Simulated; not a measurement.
# Calculated records

```
B2O3 (P3_121): band gap by G0W0 on LDA
1.0
     4.33580    0.00000    0.00000
    -2.16790    3.75491    0.00000
     0.00000    0.00000    8.33970
B O
6 9
Direct
  0.39540 0.22990 0.22440
  0.77010 0.16550 0.55773
  0.83450 0.60460 0.89107
  0.22990 0.39540 0.77560
  0.16550 0.77010 0.44227
  0.60460 0.83450 0.10893
  0.60090 0.14770 0.12820
  0.85230 0.45320 0.46153
  0.54680 0.39910 0.79487
  0.14770 0.60090 0.87180
  0.45320 0.85230 0.53847
  0.39910 0.54680 0.20513
  0.16070 0.00000 0.33333
  0.00000 0.16070 0.66667
  0.83930 0.83930 0.00000
# method: DFT, LDA, plane waves, PAW; PAW set soft_1 (and 1 further level or step)
# program: unnamed code
# settings of one run: cutoff 420 eV, 6×6×4 k-mesh, smearing width 0.02 eV, PAW set soft 1
# cost: 2 runs, 99 s in all on 1 × NVIDIA H100 80GB HBM3 (shared by 6 runs) with 3 threads of AMD EPYC 7R13 (Zen 3), shared host (the runs of this entry)
# notes: The cell and positions come from the Crystallography Open Database and are kept as given unless a step says otherwise.
# LDA gap over mesh and path: 6.322 eV, from k = (0.233, 0.233, 0.500) to k = (0.000, 0.000, 0.450)
# G0W0@LDA gap over all 14 irreducible mesh points: 9.432 eV, from k = (0.167, 0.333, -0.500) to k = (0.000, 0.000, -0.500)
# GW settings: 6×6×2 mesh, 744 empty bands, screening to 180 eV, PAW set soft_1 files
# known limits: finite bands, screening cutoff and k mesh; no spin-orbit coupling in G0W0
```

[Paths, hosts, dates, memory and timing lines, banners, echoed tables and standing remarks are left out of the program output.]

[Logs are printed without paths, hosts, clocks, repeated set-up lines and the standing remarks that a program may print on its own settings, such as how far it seeks lower states.]

[Runs of the session that timed out or met a known fault of the program may be left out.]

[Cells called generated may have been cut or substituted from an entry of the Crystallography Open Database or the Materials Project.]

[Hosts, paths, dates, database ids (printed as entryN), source tags and the programs' standing remarks are cut or masked in the printed files.]
